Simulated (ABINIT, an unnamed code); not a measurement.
# How the form of the self-energy moves the gap of HgO (P3_221), part 2 of 2

Wanted: the gap of HgO (P3_221) under several approximations, with cost.

ABINIT 10.8.3; PBEsol and many-body steps on it, plane waves. Known limits of the many-body steps: not at the basis limit; d shell near the gap, gap tends to lie low; no spin-orbit coupling; coarse k mesh.

So far. Step 4 (G0W0, Godby-Needs plasmon pole): The gap on the mesh goes from 1.32 eV to 2.37 eV, a correction of +1.05 eV. Step 5 (G0W0, Engel-Farid plasmon pole): Against G0W0 in ABINIT (3×3×2 mesh, 170 bands, screening to 141.5 eV, Godby-Needs plasmon pole), the gap moves by +0.063 eV.

**6. G0W0, von der Linden-Horsch plasmon pole**

Level of this step: G0W0 on PBEsol, plane waves, norm-conserving pseudopotentials (ABINIT).

run.abi reads:

```
acell 3*1.0 Angstrom
rprim 
  3.747305833896 0.000000000026 0.000000000000
  -1.873652916970 3.245262047891 0.000000000000
  0.000000000000 0.000000000000 8.899035000000
ntypat 2
znucl 80 8
natom 6
typat 1 1 1 2 2 2
xred 
  0.765327000000 0.765327000000 -0.000000000000
  0.234673000000 0.000000000000 0.666666666667
  0.000000000000 0.234673000000 0.333333333333
  0.444925000000 0.444925000000 0.500000000000
  0.555075000000 0.000000000000 0.166666666667
  0.000000000000 0.555075000000 0.833333333333
pp_dirpath "pseudos"
pseudos "Hg.upf, O.upf"
ecut 36
ngkpt 3 3 2
nshiftk 1
shiftk 0 0 0
kptopt 1
chksymbreak 0
istwfk *1
occopt 1
irdwfk 1
optdriver 4
nband 170
gwcalctyp 0
ecutsigx 36
symsigma 1
nkptgw 2
kptgw 
  0.0000000000 0.0000000000 0.5000000000
  0.0000000000 0.0000000000 0.0000000000
bdgw 
  38 41
  38 42
ecuteps 5.2
irdscr 1
ppmodel 3
indata_prefix "in"
outdata_prefix "out"
tmpdata_prefix "tmp"
```

The run is started by

```sh
OMP_NUM_THREADS=1 mpirun -n 8 abinit run.abi > log
```

Numbers of over 12 decimals in the logs are rounded to 6 here.

The program printed:

```text
.Version 10.8.3 of ABINIT. v10.8.2 released Aug 2026.

 Symmetries : space group P3_2 2 1 (#154); Bravais hP (primitive hexag.)
[... echo of the input left out ...]
== DATASET  1 ==================================================================
-   mpi_nproc: 8, omp_nthreads: 1 (-1 if OMP is not activated)

--- !DatasetInfo
iteration_state: {dtset: 1, }
dimensions: {natom: 6, nkpt: 6, mband: 170, nsppol: 1, nspinor: 1, nspden: 1, mpw: 7581, }
cutoff_energies: {ecut:  36.0, pawecutdg:  -1.0, }
[...]
Band     E0 <VxcDFT>   SigX SigC(E0)      Z dSigC/dE  Sig(E)    E-E0       E
[...]
41   7.910 -16.671 -12.563  -2.755   0.877  -0.140 -15.484   1.187   9.097
       42   7.910 -16.671 -12.563  -2.755   0.877  -0.140 -15.484   1.187   9.097

== END DATASET(S) ==============================================================
================================================================================

 -outvars: echo values of variables after computation  --------
           etotal      0.0000000000E+00
            nband         170
             nkpt           6
          spgroup         154
 [... the other variables as echoed above ...]

 Calculation completed.
```

This step gave:

| Item | Value |
| --- | --- |
| G0W0 gap on the points computed | 2.533 eV |
| starting gap on the mesh | 1.315 eV |
| k of the valence top | 0, 0, 0 |
| k of the conduction bottom | 0, 0, 0 |
| least direct G0W0 gap on the computed points | 2.533 eV |

Against G0W0 in ABINIT (3×3×2 mesh, 170 bands, screening to 141.5 eV, Godby-Needs plasmon pole), the gap moves by +0.168 eV.

**7. One-shot Hartree-Fock**

This step: one-shot Hartree-Fock on PBEsol, plane waves, norm-conserving pseudopotentials.

Edit run.abi of step 6 so:

```diff
@@ -28,4 +28,4 @@
 optdriver 4
-nband 170
-gwcalctyp 0
+nband 43
+gwcalctyp 5
 ecutsigx 36
@@ -39,5 +39,4 @@
   38 42
-ecuteps 5.2
-irdscr 1
-ppmodel 3
+ixc_sigma 40
+fftgw 31
 indata_prefix "in"
```

The program printed:

```text
.Version 10.8.3 of ABINIT. v10.8.2 released Aug 2026.

 Symmetries : space group P3_2 2 1 (#154); Bravais hP (primitive hexag.)
[... echo of the input left out ...]
== DATASET  1 ==================================================================
-   mpi_nproc: 8, omp_nthreads: 1 (-1 if OMP is not activated)

--- !DatasetInfo
iteration_state: {dtset: 1, }
dimensions: {natom: 6, nkpt: 6, mband: 43, nsppol: 1, nspinor: 1, nspden: 1, mpw: 7581, }
cutoff_energies: {ecut:  36.0, pawecutdg:  -1.0, }
[...]
Band     E0 <VxcDFT>   SigX SigC(E0)      Z dSigC/dE  Sig(E)    E-E0       E
[...]
41   7.910 -16.671 -12.563   0.000   1.000   0.000 -12.563   4.108  12.018
       42   7.910 -16.671 -12.563   0.000   1.000   0.000 -12.563   4.108  12.018

== END DATASET(S) ==============================================================
================================================================================

 -outvars: echo values of variables after computation  --------
           etotal      0.0000000000E+00
            nband          43
             nkpt           6
          spgroup         154
 [... the other variables as echoed above ...]

 Calculation completed.
```

This step gave:

```yaml
quasiparticle_gap_on_the_points_computed: 8.319 eV
starting_gap_on_the_mesh: 1.315 eV
k_of_the_valence_top: 0, 0, 0.5
k_of_the_conduction_bottom: 0, 0, 0
least_direct_quasiparticle_gap_on_the_computed_points: 8.328 eV
```

Against G0W0 in ABINIT (3×3×2 mesh, 170 bands, screening to 141.5 eV, Godby-Needs plasmon pole), the gap moves by +5.954 eV.

**8. The runs together**

```tsv
run	mesh	bands	screening cutoff (eV)	DFT gap (eV)	gap on the mesh (eV)	direct (eV)	ε∞ used
G0W0, Godby-Needs plasmon pole	3×3×2	170	141.5	1.315	2.365	2.365	5.21
G0W0, Engel-Farid plasmon pole	3×3×2	170	141.5	1.315	2.428	2.428	5.21
G0W0, von der Linden-Horsch plasmon pole	3×3×2	170	141.5	1.315	2.533	2.533	5.21
one-shot Hartree-Fock	3×3×2	-	-	1.315	8.319	8.328	-
```

**9. What came out**

```yaml
g0w0_godby_needs_plasmon_pole: 2.365 eV
g0w0_engel_farid_plasmon_pole: 2.428 eV
g0w0_von_der_linden_horsch_plasmon_pole: 2.533 eV
one_shot_hartree_fock: 8.319 eV
known_limits: not at the basis limit; d shell near the gap, gap tends to lie low; no spin-orbit coupling; coarse k mesh
```

What this shows: G0W0, Engel-Farid plasmon pole: +0.063 eV against G0W0, Godby-Needs plasmon pole. G0W0, von der Linden-Horsch plasmon pole: +0.168 eV against G0W0, Godby-Needs plasmon pole. One-shot Hartree-Fock: +5.954 eV against G0W0, Godby-Needs plasmon pole. Bare exchange alone opens the gap to 8.32 eV; against G0W0, correlation takes back 5.95 eV. Bands and cutoff are finite, so the gap is not at the basis limit. The miss can reach some tenths of an eV and take either sign; the mesh is an error of its own. In the G0W0 runs levels were corrected at 2 k points alone, so a gap called «on the mesh» is the least over those, and an edge elsewhere would be missed. A denser mesh or path gives a starting gap of 1.22 eV: the GW mesh misses a band edge, so its gaps are not the fundamental one. The 3×3×2 mesh is coarse for this cell, which bears on the long-range parts of exchange and screening. A d shell, filled or nearly so, lies near the gap. One-shot GW converges very slowly in bands there, not always from below, and on a semilocal start the gap tends to come out low; starts rich in exact exchange can overshoot instead. The many-body steps are scalar-relativistic: spin-orbit coupling is not in them.

[Paths, hosts, dates, memory and timing lines, banners, echoed tables and standing remarks are left out of the program output.]

[Logs are printed without paths, hosts, clocks, repeated set-up lines and the standing remarks that a program may print on its own settings, such as how far it seeks lower states.]

[Runs of the session that timed out or met a known fault of the program may be left out.]

[Hosts, paths, dates, database ids (printed as entryN), source tags and the programs' standing remarks are cut or masked in the printed files.]

[G0W0 gaps are taken among the corrected bands and points alone; a level outside them can change the order at an edge.]

[Where the unnamed code stands beside ABINIT at settings called matched, ABINIT's density can come from a denser mesh and the files from another edition; pairs whose starting gaps differed by over 0.03 eV were left out, so agreement reads better than it is.]
